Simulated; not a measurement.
# AlN (P6_3mc): Na_i (void), q = +1

Aim: the structure, spin and electronic states of Na_i (void) in AlN (P6_3mc) with charge +1. The model is a cell of 72 host atoms with 1 Na put in.

Main program and level: unnamed code; plane-wave PAW DFT, r2SCAN; relaxation and single points of a defect supercell at fixed charge in a uniform background.

**1. Set-up**

The cell holds 73 atoms: 36 Al, 36 N and 1 Na. Cell: a = 9.320 Å, b = 9.320 Å, c = 9.956 Å, α = 90.0°, β = 90.0°, γ = 120.0°. It derives from AlN (space group P6_3mc). Nearest the centre at fractional (0.667, 0.667, 0.345): Na73 at 0.00 Å, Al65 at 2.03 Å, N67 at 2.03 Å, Al41 at 2.03 Å, N43 at 2.03 Å, N35 at 2.03 Å, Al33 at 2.03 Å, Al66 at 2.36 Å. The cell carries charge +1.

As a file:

```xyz
73
Lattice="9.3196 0.0000 0.0000 -4.6598 8.0710 0.0000 0.0000 0.0000 9.9565" Properties=species:S:1:pos:R:3 pbc="T T T"
Al    1.5533    0.8968    2.4852
Al    0.0000    1.7936    4.9743
N     1.5533    0.8968    4.3848
N     0.0000    1.7936    1.8957
Al    1.5533    0.8968    7.4634
Al    0.0000    1.7936    9.9525
N     1.5533    0.8968    9.3631
N     0.0000    1.7936    6.8739
Al    0.0000    3.5871    2.4852
Al   -1.5533    4.4839    4.9743
N     0.0000    3.5871    4.3848
N    -1.5533    4.4839    1.8957
Al    0.0000    3.5871    7.4634
Al   -1.5533    4.4839    9.9525
N     0.0000    3.5871    9.3631
N    -1.5533    4.4839    6.8739
Al   -1.5533    6.2774    2.4852
Al   -3.1065    7.1742    4.9743
N    -1.5533    6.2774    4.3848
N    -3.1065    7.1742    1.8957
Al   -1.5533    6.2774    7.4634
Al   -3.1065    7.1742    9.9525
N    -1.5533    6.2774    9.3631
N    -3.1065    7.1742    6.8739
Al    4.6598    0.8968    2.4852
Al    3.1065    1.7936    4.9743
N     4.6598    0.8968    4.3848
N     3.1065    1.7936    1.8957
Al    4.6598    0.8968    7.4634
Al    3.1065    1.7936    9.9525
N     4.6598    0.8968    9.3631
N     3.1065    1.7936    6.8739
Al    3.1065    3.5871    2.4852
Al    1.5533    4.4839    4.9743
N     3.1065    3.5871    4.3848
N     1.5533    4.4839    1.8957
Al    3.1065    3.5871    7.4634
Al    1.5533    4.4839    9.9525
N     3.1065    3.5871    9.3631
N     1.5533    4.4839    6.8739
Al    1.5533    6.2774    2.4852
Al    0.0000    7.1742    4.9743
N     1.5533    6.2774    4.3848
N     0.0000    7.1742    1.8957
Al    1.5533    6.2774    7.4634
Al    0.0000    7.1742    9.9525
N     1.5533    6.2774    9.3631
N     0.0000    7.1742    6.8739
Al    7.7663    0.8968    2.4852
Al    6.2130    1.7936    4.9743
N     7.7663    0.8968    4.3848
N     6.2130    1.7936    1.8957
Al    7.7663    0.8968    7.4634
Al    6.2130    1.7936    9.9525
N     7.7663    0.8968    9.3631
N     6.2130    1.7936    6.8739
Al    6.2130    3.5871    2.4852
Al    4.6598    4.4839    4.9743
N     6.2130    3.5871    4.3848
N     4.6598    4.4839    1.8957
Al    6.2130    3.5871    7.4634
Al    4.6598    4.4839    9.9525
N     6.2130    3.5871    9.3631
N     4.6598    4.4839    6.8739
Al    4.6598    6.2774    2.4852
Al    3.1065    7.1742    4.9743
N     4.6598    6.2774    4.3848
N     3.1065    7.1742    1.8957
Al    4.6598    6.2774    7.4634
Al    3.1065    7.1742    9.9525
N     4.6598    6.2774    9.3631
N     3.1065    7.1742    6.8739
Na    3.1065    5.3807    3.4350
```

Screening for the image-charge correction: ε∞ = (4.49, 4.49, 4.72), ε0 = (8.15, 8.15, 9.65), computed on the host (DFPT, PBEsol, on the r2SCAN cell), and a cell off the functional's own equilibrium shifts the ionic part.

The cell's shortest repeat is 9.3 Å.

**2. Relaxing the atoms, r2SCAN**

Random displacements of about 0.05 Å break the site symmetry at the start, so that the relaxation can reach a distorted minimum if there is one. Forces are taken at one point at (¼, ¼, ¼). The cell holds 1 electron fewer than the neutral one, with a uniform background that keeps it neutral on the whole.

qp1.relax/input.yaml

```yaml
crystal:
  lattice:
    - [9.31956554, 9.0e-08, 0.0]
    - [-4.65978284, 8.07098046, 0.0]
    - [0.0, 0.0, 9.95647772]
  atoms:
    - { symbol: Al, position: [0.22222222, 0.11111111, 0.24960167] }
    - { symbol: Al, position: [0.11111111, 0.22222222, 0.49960167] }
    - { symbol: "N", position: [0.22222222, 0.11111111, 0.44039833] }
    - { symbol: "N", position: [0.11111111, 0.22222222, 0.19039833] }
    - { symbol: Al, position: [0.22222222, 0.11111111, 0.74960167] }
    - { symbol: Al, position: [0.11111111, 0.22222222, 0.99960167] }
    - { symbol: "N", position: [0.22222222, 0.11111111, 0.94039833] }
    - { symbol: "N", position: [0.11111111, 0.22222222, 0.69039833] }
    - { symbol: Al, position: [0.22222222, 0.44444444, 0.24960167] }
    - { symbol: Al, position: [0.11111111, 0.55555556, 0.49960167] }
    - { symbol: "N", position: [0.22222222, 0.44444444, 0.44039833] }
    - { symbol: "N", position: [0.11111111, 0.55555556, 0.19039833] }
    - { symbol: Al, position: [0.22222222, 0.44444444, 0.74960167] }
    - { symbol: Al, position: [0.11111111, 0.55555556, 0.99960167] }
    - { symbol: "N", position: [0.22222222, 0.44444444, 0.94039833] }
    - { symbol: "N", position: [0.11111111, 0.55555556, 0.69039833] }
    - { symbol: Al, position: [0.22222222, 0.77777778, 0.24960167] }
    - { symbol: Al, position: [0.11111111, 0.88888889, 0.49960167] }
    - { symbol: "N", position: [0.22222222, 0.77777778, 0.44039833] }
    - { symbol: "N", position: [0.11111111, 0.88888889, 0.19039833] }
    - { symbol: Al, position: [0.22222222, 0.77777778, 0.74960167] }
    - { symbol: Al, position: [0.11111111, 0.88888889, 0.99960167] }
    - { symbol: "N", position: [0.22222222, 0.77777778, 0.94039833] }
    - { symbol: "N", position: [0.11111111, 0.88888889, 0.69039833] }
    - { symbol: Al, position: [0.55555556, 0.11111111, 0.24960167] }
    - { symbol: Al, position: [0.44444444, 0.22222222, 0.49960167] }
    - { symbol: "N", position: [0.55555556, 0.11111111, 0.44039833] }
    - { symbol: "N", position: [0.44444444, 0.22222222, 0.19039833] }
    - { symbol: Al, position: [0.55555556, 0.11111111, 0.74960167] }
    - { symbol: Al, position: [0.44444444, 0.22222222, 0.99960167] }
    - { symbol: "N", position: [0.55555556, 0.11111111, 0.94039833] }
    - { symbol: "N", position: [0.44444444, 0.22222222, 0.69039833] }
    - { symbol: Al, position: [0.55555556, 0.44444444, 0.24960167] }
    - { symbol: Al, position: [0.44444444, 0.55555556, 0.49960167] }
    - { symbol: "N", position: [0.55555556, 0.44444444, 0.44039833] }
    - { symbol: "N", position: [0.44444444, 0.55555556, 0.19039833] }
    - { symbol: Al, position: [0.55555556, 0.44444444, 0.74960167] }
    - { symbol: Al, position: [0.44444444, 0.55555556, 0.99960167] }
    - { symbol: "N", position: [0.55555556, 0.44444444, 0.94039833] }
    - { symbol: "N", position: [0.44444444, 0.55555556, 0.69039833] }
    - { symbol: Al, position: [0.55555556, 0.77777778, 0.24960167] }
    - { symbol: Al, position: [0.44444444, 0.88888889, 0.49960167] }
    - { symbol: "N", position: [0.55555556, 0.77777778, 0.44039833] }
    - { symbol: "N", position: [0.44444444, 0.88888889, 0.19039833] }
    - { symbol: Al, position: [0.55555556, 0.77777778, 0.74960167] }
    - { symbol: Al, position: [0.44444444, 0.88888889, 0.99960167] }
    - { symbol: "N", position: [0.55555556, 0.77777778, 0.94039833] }
    - { symbol: "N", position: [0.44444444, 0.88888889, 0.69039833] }
    - { symbol: Al, position: [0.88888889, 0.11111111, 0.24960167] }
    - { symbol: Al, position: [0.77777778, 0.22222222, 0.49960167] }
    - { symbol: "N", position: [0.88888889, 0.11111111, 0.44039833] }
    - { symbol: "N", position: [0.77777778, 0.22222222, 0.19039833] }
    - { symbol: Al, position: [0.88888889, 0.11111111, 0.74960167] }
    - { symbol: Al, position: [0.77777778, 0.22222222, 0.99960167] }
    - { symbol: "N", position: [0.88888889, 0.11111111, 0.94039833] }
    - { symbol: "N", position: [0.77777778, 0.22222222, 0.69039833] }
    - { symbol: Al, position: [0.88888889, 0.44444444, 0.24960167] }
    - { symbol: Al, position: [0.77777778, 0.55555556, 0.49960167] }
    - { symbol: "N", position: [0.88888889, 0.44444444, 0.44039833] }
    - { symbol: "N", position: [0.77777778, 0.55555556, 0.19039833] }
    - { symbol: Al, position: [0.88888889, 0.44444444, 0.74960167] }
    - { symbol: Al, position: [0.77777778, 0.55555556, 0.99960167] }
    - { symbol: "N", position: [0.88888889, 0.44444444, 0.94039833] }
    - { symbol: "N", position: [0.77777778, 0.55555556, 0.69039833] }
    - { symbol: Al, position: [0.88888889, 0.77777778, 0.24960167] }
    - { symbol: Al, position: [0.77777778, 0.88888889, 0.49960167] }
    - { symbol: "N", position: [0.88888889, 0.77777778, 0.44039833] }
    - { symbol: "N", position: [0.77777778, 0.88888889, 0.19039833] }
    - { symbol: Al, position: [0.88888889, 0.77777778, 0.74960167] }
    - { symbol: Al, position: [0.77777778, 0.88888889, 0.99960167] }
    - { symbol: "N", position: [0.88888889, 0.77777778, 0.94039833] }
    - { symbol: "N", position: [0.77777778, 0.88888889, 0.69039833] }
    - { symbol: Na, position: [0.666667, 0.666667, 0.345] }
  host:
    repeats: [3, 3, 2]
    atoms:
      - { symbol: Al, position: [0.66666667, 0.33333333, 0.49920333] }
      - { symbol: Al, position: [0.33333333, 0.66666667, 0.99920333] }
      - { symbol: "N", position: [0.66666667, 0.33333333, 0.88079667] }
      - { symbol: "N", position: [0.33333333, 0.66666667, 0.38079667] }
total_charge: 1
basis:
  ecutwfc: 500
  xc_grid: 2
hamiltonian:
  xc: r2scan
  pseudopotentials: { kind: paw, paw: { folder: soft_1 } }
kpoints:
  mp_grid: { grid: [1, 1, 1], shift: [0.25, 0.25, 0.25] }
scf:
  occupations: { method: fixed }
  max_iter: 100
output:
  forces: true
  charged_corrections:
    epsilon: [4.49, 4.49, 4.72]
    static_epsilon: [8.15, 8.15, 9.65]
    defect_position: [0.666667, 0.666667, 0.345]
relax:
  f_tol: 0.02
  max_steps: 80
  random_displacement: { amplitude: 0.05, seed: 4542 }
checkpoint:
  write: "../qp1.relax.run"
  compress: false
  write_wavefunctions: true
  write_every: 100000
```

On the command line:

```
dft run input.yaml --threads 4 --pin off --max-ram 7536MiB --backend cpu --events-out ev --progress --plain --runs-dir out
```

Numbers of over 12 decimals in the logs are rounded to 6 here.

Output:

```text
[... repeated set-up lines and file paths are left out, and long positions are rounded to six places ...]
Engine: dft, aarch64-unknown-linux-gnu
Pseudopotentials: kind: paw
Pseudopotential: Al, paw, valence charge 3, recommended cutoff 500 eV (meta_gga), soft_1/Al.paw
Pseudopotential: N, paw, valence charge 5, recommended cutoff 500 eV (meta_gga), soft_1/N.paw
Pseudopotential: Na, paw, valence charge 9, recommended cutoff 500 eV (meta_gga), soft_1/Na.paw
Functional definition: r2SCAN
  parameter k0 = 0.174
  parameter k1 = 0.065
  parameter a1 = 4.9479
  exchange = r2scan_x(k0 = k0, k1 = k1, a1 = a1)
  correlation = r2scan_c
Crystal: 73 atoms, lattice volume = 748.907 Å³
Basis set: ecut = 500 eV, 18913 PW (Γ), exchange–correlation on 144×144×150 points (8 copies of the dense FFT grid, shifted against one another)
Bands: 221, of which v1, the nominal top of the filled ones, is band 148 counted from 1 (147 counted from 0)
Symmetry: 1 space group operations
k-points: 1
Non-local potential: Al, projectors of the file, l = 0: 2, l = 1: 2, l = 2: 1
Non-local potential: N, projectors of the file, l = 0: 2, l = 1: 2, l = 2: 1
Non-local potential: Na, projectors of the file, l = 0: 3, l = 1: 2, l = 2: 1
PAW form: soft (Blöchl's): semilocal exchange-correlation on the pseudo side does not see the compensation charge
PAW frozen core: Al, regenerated for the run's functional (the file was generated under x = pbe(κ = 0.804, μ = 0.219515), c = pbe(β = 0.066725))
PAW frozen core: N, regenerated for the run's functional (the file was generated under x = pbe(κ = 0.804, μ = 0.219515), c = pbe(β = 0.066725))
PAW frozen core: Na, regenerated for the run's functional (the file was generated under x = pbe(κ = 0.804, μ = 0.219515), c = pbe(β = 0.066725))
PAW one-centre angular grid: Al, 302 points (default); XC on 160 Gauss nodes
PAW one-centre angular grid: N, 302 points (default); XC on 160 Gauss nodes
PAW one-centre angular grid: Na, 302 points (default); XC on 317 of its mesh's 2451 points in the sphere
Initial density: superposition of atomic densities (chi_scale 0.1, normalization cell, long waves kept (reshape's long-wave potential 0.34 eV rms))
Initial wavefunctions: pseudopotential atomic-orbital guess
Functional: x = r2scan, c = r2scan; τ floored in thin density (d = 2e-4 eV/Å³)
SCF iter   1: F=—  HF=-34956.504827 eV  |F-HF|=—  |Δ(HF+E_count)|=         —  Δρ=1.38e-1  dr2=1.77e2  dr2_τ=1.97e1  ethr=3.10e-3  ⟨swp⟩=5.0  Hψ=717  notcnv=0  defer=68
preconditioner: auto → Resta (q_TF=auto, 2.337 Å⁻¹)  ε∞=3.3  [insulator: Δε(μ)=5.947 eV  Ē_g=15.280 eV  n_scr=162 (ndim 8)  ℏωp=23.0 eV  f_vac=0.000  ε∞_Penn≈3.3]
SCF iter   2: F=—  HF=-34912.257843 eV  |F-HF|=—  |Δ(HF+E_count)|=    4.42e1  Δρ=4.79e-2  dr2=1.36e1  dr2_τ=3.82e0  ethr=3.10e-3  ⟨swp⟩=4.0  Hψ=485  notcnv=0  defer=68
SCF iter   3: F=—  HF=-34915.559157 eV  |F-HF|=—  |Δ(HF+E_count)|=    3.30e0  Δρ=2.39e-2  dr2=3.04e0  dr2_τ=1.66e-1  ethr=3.10e-3  ⟨swp⟩=3.0  Hψ=270  notcnv=0  defer=69
SCF iter   4: F=—  HF=-34915.830664 eV  |F-HF|=—  |Δ(HF+E_count)|=   2.72e-1  Δρ=3.21e-3  dr2=5.45e-2  dr2_τ=1.07e-2  ethr=1.03e-3  ⟨swp⟩=3.0  Hψ=369  notcnv=0  defer=68
SCF iter   5: F=—  HF=-34915.830231 eV  |F-HF|=—  |Δ(HF+E_count)|=   4.33e-4  Δρ=1.06e-3  dr2=7.44e-3  dr2_τ=1.44e-3  ethr=1.84e-5  ⟨swp⟩=3.0  Hψ=304  notcnv=0  defer=71
SCF iter   6: F=—  HF=-34915.829111 eV  |F-HF|=—  |Δ(HF+E_count)|=   1.12e-3  Δρ=2.73e-4  dr2=4.83e-4  dr2_τ=4.57e-5  ethr=2.51e-6  ⟨swp⟩=2.0  Hψ=367  notcnv=0  defer=71
SCF iter   7: F=—  HF=-34915.829209 eV  |F-HF|=—  |Δ(HF+E_count)|=   9.86e-5  Δρ=6.88e-5  dr2=2.82e-5  dr2_τ=3.68e-6  ethr=1.63e-7  ⟨swp⟩=2.0  Hψ=300  notcnv=0  defer=71
SCF iter   8: F=-34915.829209 eV  HF=-34915.829211 eV  |F-HF|=1.93e-6  |Δ(HF+E_count)|=   1.77e-6  Δρ=2.38e-5  dr2=3.61e-6  dr2_τ=6.09e-7  ethr=3.38e-9  ⟨swp⟩=4.0  Hψ=522  notcnv=0
SCF 1 converged in 8 iterations: F = -34915.829209 eV  dr2 = 3.61e-6
  greatest PAW one-centre occupation: 1.002 electrons in one spin orbital (limit 2), on the Na atom at site 72 (counted from 0), in its partial waves of l = 0
relax step   1: F+E_penalty+E_count = -34915.82920917 eV  Δ(F+E_penalty+E_count) = +0.000e0 eV  max|allowed force component| = 4.801e0 eV/Å  Δτ_max = 0.0000 Å  (8 SCF iters, dr2 threshold 1.00e-5 eV, accepted)
[... the SCF cycles and remarks between the steps are left out from here to the last step ...]
relax step   2: F+E_penalty+E_count = -34918.84854000 eV  Δ(F+E_penalty+E_count) = -3.019e0 eV  max|allowed force component| = 2.065e0 eV/Å  Δτ_max = 0.1230 Å  (6 SCF iters, dr2 threshold 1.00e-4 eV, accepted)
relax step   3: F+E_penalty+E_count = -34919.83413040 eV  Δ(F+E_penalty+E_count) = -9.856e-1 eV  max|allowed force component| = 2.757e-1 eV/Å  Δτ_max = 0.1200 Å  (6 SCF iters, dr2 threshold 1.00e-4 eV, accepted)
relax step   4: F+E_penalty+E_count = -34919.84288199 eV  Δ(F+E_penalty+E_count) = -8.752e-3 eV  max|allowed force component| = 4.271e-2 eV/Å  Δτ_max = 0.0276 Å  (5 SCF iters, dr2 threshold 4.75e-6 eV, accepted)
relax step   5: F+E_penalty+E_count = -34919.84284598 eV  Δ(F+E_penalty+E_count) = +3.601e-5 eV  max|allowed force component| = 4.265e-2 eV/Å  Δτ_max = 0.0059 Å  (6 SCF iters, rejected (line search))
relax step   6: F+E_penalty+E_count = -34919.84288225 eV  Δ(F+E_penalty+E_count) = -2.683e-7 eV  max|allowed force component| = 4.269e-2 eV/Å  Δτ_max = 0.0000 Å  (6 SCF iters, accepted)
relax step   7: F+E_penalty+E_count = -34919.84284656 eV  Δ(F+E_penalty+E_count) = +3.569e-5 eV  max|allowed force component| = 4.274e-2 eV/Å  Δτ_max = 0.0059 Å  (6 SCF iters, rejected (line search))
SCF iter   1: F=—  HF=-34919.844448 eV  |F-HF|=—  |Δ(HF+E_count)|=         —  Δρ=3.33e-4  dr2=9.87e-4  dr2_τ=3.91e-3  ethr=3.44e-6  ⟨swp⟩=4.0  Hψ=426  notcnv=0  defer=71
SCF iter   2: F=—  HF=-34919.844156 eV  |F-HF|=—  |Δ(HF+E_count)|=   2.92e-4  Δρ=2.00e-4  dr2=3.34e-4  dr2_τ=4.83e-6  ethr=3.33e-7  ⟨swp⟩=1.0  Hψ=229  notcnv=0  defer=70
SCF iter   3: F=—  HF=-34919.844087 eV  |F-HF|=—  |Δ(HF+E_count)|=   6.93e-5  Δρ=3.64e-5  dr2=6.11e-6  dr2_τ=6.92e-7  ethr=1.13e-7  ⟨swp⟩=2.0  Hψ=291  notcnv=0  defer=67
SCF iter   4: F=—  HF=-34919.843559 eV  |F-HF|=—  |Δ(HF+E_count)|=   5.28e-4  Δρ=1.23e-5  dr2=9.29e-7  dr2_τ=1.37e-7  ethr=2.06e-9  ⟨swp⟩=2.0  Hψ=297  notcnv=0  defer=67
SCF iter   5: F=—  HF=-34919.843559 eV  |F-HF|=—  |Δ(HF+E_count)|=   2.39e-7  Δρ=4.44e-6  dr2=1.62e-7  dr2_τ=2.25e-8  ethr=3.14e-10  ⟨swp⟩=2.0  Hψ=298  notcnv=0  defer=67
SCF iter   6: F=-34919.843559 eV  HF=-34919.843559 eV  |F-HF|=1.67e-9  |Δ(HF+E_count)|=   3.45e-8  Δρ=6.30e-7  dr2=2.01e-9  dr2_τ=1.69e-10  ethr=3.38e-11  ⟨swp⟩=3.0  Hψ=520  notcnv=0
SCF 8 converged in 6 iterations: F = -34919.843559 eV  dr2 = 2.01e-9
relax step   8: F+E_penalty+E_count = -34919.84355915 eV  Δ(F+E_penalty+E_count) = -6.769e-4 eV  max|allowed force component| = 4.792e-3 eV/Å  Δτ_max = 0.0029 Å  (6 SCF iters, accepted)
NSCF: frozen V_eff on 1 k-points
the band table was solved once a step of the walk had ended and its energy, with any forces and stress, was formed, with the checks that follow a solve (1210 applications of the Hamiltonian). They found nothing against the state; [...]
iter 1 solved again at ethr=1.00e-12 eV; its pass at ethr=3.10e-3 eV (dr2=2.01e-9 eV) is discarded
SCF iter   1: F=—  HF=-34919.843559 eV  |F-HF|=—  |Δ(HF+E_count)|=         —  Δρ=6.31e-7  dr2=2.01e-9  dr2_τ=1.67e-10  ethr=1.00e-12  ⟨swp⟩=2.0  Hψ=757  notcnv=0
SCF iter   2: F=-34919.843559 eV  HF=-34919.843559 eV  |F-HF|=8.29e-10  |Δ(HF+E_count)|=   1.22e-9  Δρ=3.68e-7  dr2=6.85e-10  dr2_τ=3.21e-11  ethr=1.00e-12  ⟨swp⟩=2.0  Hψ=373  notcnv=0
SCF 9 converged in 2 iterations: F = -34919.843559 eV  dr2 = 6.85e-10
NSCF: frozen V_eff on 1 k-points
the band table was solved once a step of the walk had ended and its energy, with any forces and stress, was formed, with the checks that follow a solve (792 applications of the Hamiltonian). They found nothing against the state; [...]
SCF converged after 2 iterations
Free energy (F): -34919.843559 eV
Harris-Foulkes:  -34919.843559 eV  (|F-HF|=8.29e-10)
Internal energy: -34919.843559 eV  (E = F + TS)
E sigma→0 (E₀):  -34919.843559 eV
Fermi energy:    6.852812 eV
--- Per-component energies (eV) ---
  E_band       = 266.383386
  E_kinetic    = 5794.148529
  E_local      = -9292.466047  (includes V_loc(G=0)·N_el)
  E_nonlocal   = 1852.411292
  E_hartree    = 3485.484017
  E_xc         = -3498.758554
  E_vxc        = -4291.316743  (∫ρ·V_xc dr)
  E_paw        = -22077.232020  (= ΣΔE_a)
  E_vpaw       = -997.220280  (= ΣTr[D̂ρ^β])
  E_aug_tail   = 0.000423  (compensation charges beyond the density's cutoff)
  E_vtau       = 229.858188  (kinetic-family band-sum trace: ∫τ·v_τ [+ j·A + Jᵃ·Aᵃ] dr)
  E_ewald      = -11180.176709
  E_core_change = -3.254492  (= ΣΔE_core)
  E_smearing   = -0.000000  (= −TS)
  E_closure    = 0.000000  (closes the sum)
  E_deformation_potential = 17.547331  (in the stress; not in F)
  Σ components = -34919.843559   (vs F -34919.843559, Δ=0.00e0)
--- Forces (eV/Å), atoms counted from 1 ---
  atom   1  Al    -0.00233444     0.00083308    -0.00012844
  atom   2  Al     0.00002659     0.00081838    -0.00061332
  [... 30 atoms left out ...]
  atom  33  Al    -0.00163337     0.00209956    -0.00454601
  [... 1 atom left out ...]
  atom  35  N     -0.00102074     0.00018442    -0.00118639
  [... 5 atoms left out ...]
  atom  41  Al    -0.00083613     0.00158237    -0.00504024
  [... 1 atom left out ...]
  atom  43  N     -0.00030785    -0.00024603    -0.00116768
  [... 16 atoms left out ...]
  atom  60  N      0.00091951     0.00149284     0.00024203
  [... 4 atoms left out ...]
  atom  65  Al    -0.00118227    -0.00100397    -0.00453113
  atom  66  Al     0.00035042     0.00027661     0.00008123
  atom  67  N     -0.00235257    -0.00135541    -0.00111497
  atom  68  N     -0.00191028    -0.00213483     0.00001909
  [... 4 atoms left out ...]
  atom  73  Na    -0.00178550     0.00019340    -0.00179052
  max |Σ_I F_I| component: 1.82e-2 eV/Å
--- Charged-cell corrections in eV (Makov–Payne, q = +1.000 e, ε = [8.150, 8.150, 9.650]) ---
  F (periodic)     = -34919.843559  (uncorrected; the corrections below are reported, never added to it)
  E_corr1          = +0.262777  (monopole, q²α_M/2ε̄L, of the cell on which ε is isotropic)
  F Makov-Payne    = -34919.580782  (F + E_corr1; no measured alignment; for a localised charge, not one spread in a band: unchecked)
  no potential alignment in this run, which stands beside a crystal: run the host's input off dft write-host-input, and read the two finished runs by dft place-levels (neither reads a slab, a wire or a sheet, whose cell leaves a vacuum)
--- Band table (eV) ---
  k-point 0: bands = ["-46.0008", "-16.6382", "-16.6361", "-16.5413", [... 213 left out ...] "17.9660", "18.0013", "18.3514", "18.5697"]
--- Relaxed structure (8 steps of the walk, 6 accepted, 0 SCFs on fresh bases) ---
  F+E_penalty+E_count = -34919.84355915 eV   max|allowed force component| = 4.792e-3 eV/Å
  atoms:
    - { symbol: Al, position: [0.221879, 0.110907, 0.250496] }
    - { symbol: Al, position: [0.110873, 0.221934, 0.500646] }
    [... 30 atoms left out ...]
    - { symbol: Al, position: [0.544936, 0.423568, 0.239631] }
    [... 1 atom left out ...]
    - { symbol: N, position: [0.553237, 0.440435, 0.440650] }
    [... 5 atoms left out ...]
    - { symbol: Al, position: [0.545249, 0.787550, 0.239570] }
    [... 1 atom left out ...]
    - { symbol: N, position: [0.553472, 0.779328, 0.440479] }
    [... 16 atoms left out ...]
    - { symbol: N, position: [0.776828, 0.555907, 0.191875] }
    [... 4 atoms left out ...]
    - { symbol: Al, position: [0.909191, 0.787842, 0.239622] }
    - { symbol: Al, position: [0.781789, 0.896740, 0.506677] }
    - { symbol: N, position: [0.892346, 0.779543, 0.440639] }
    - { symbol: N, position: [0.776920, 0.886737, 0.191782] }
    [... 4 atoms left out ...]
    - { symbol: Na, position: [0.666493, 0.666286, 0.338102] }
```

It took 2.1 min on 4 threads of Arm Neoverse V2, shared host; peak memory 1.6 GiB.

(Part 1 of 2 ends here.)

[Logs are printed without paths, hosts, clocks, repeated set-up lines and the standing remarks that a program may print on its own settings, such as how far it seeks lower states.]

[Hosts, paths, dates, database ids (printed as entryN), source tags and the programs' standing remarks are cut or masked in the printed files.]

[A defect's name tells the site on which it was built; relaxed atoms can leave that site.]

[For some hosts the program warned that the k-mesh of the response run may be too coarse for force constants and the static dielectric constant; such warnings are not shown here.]
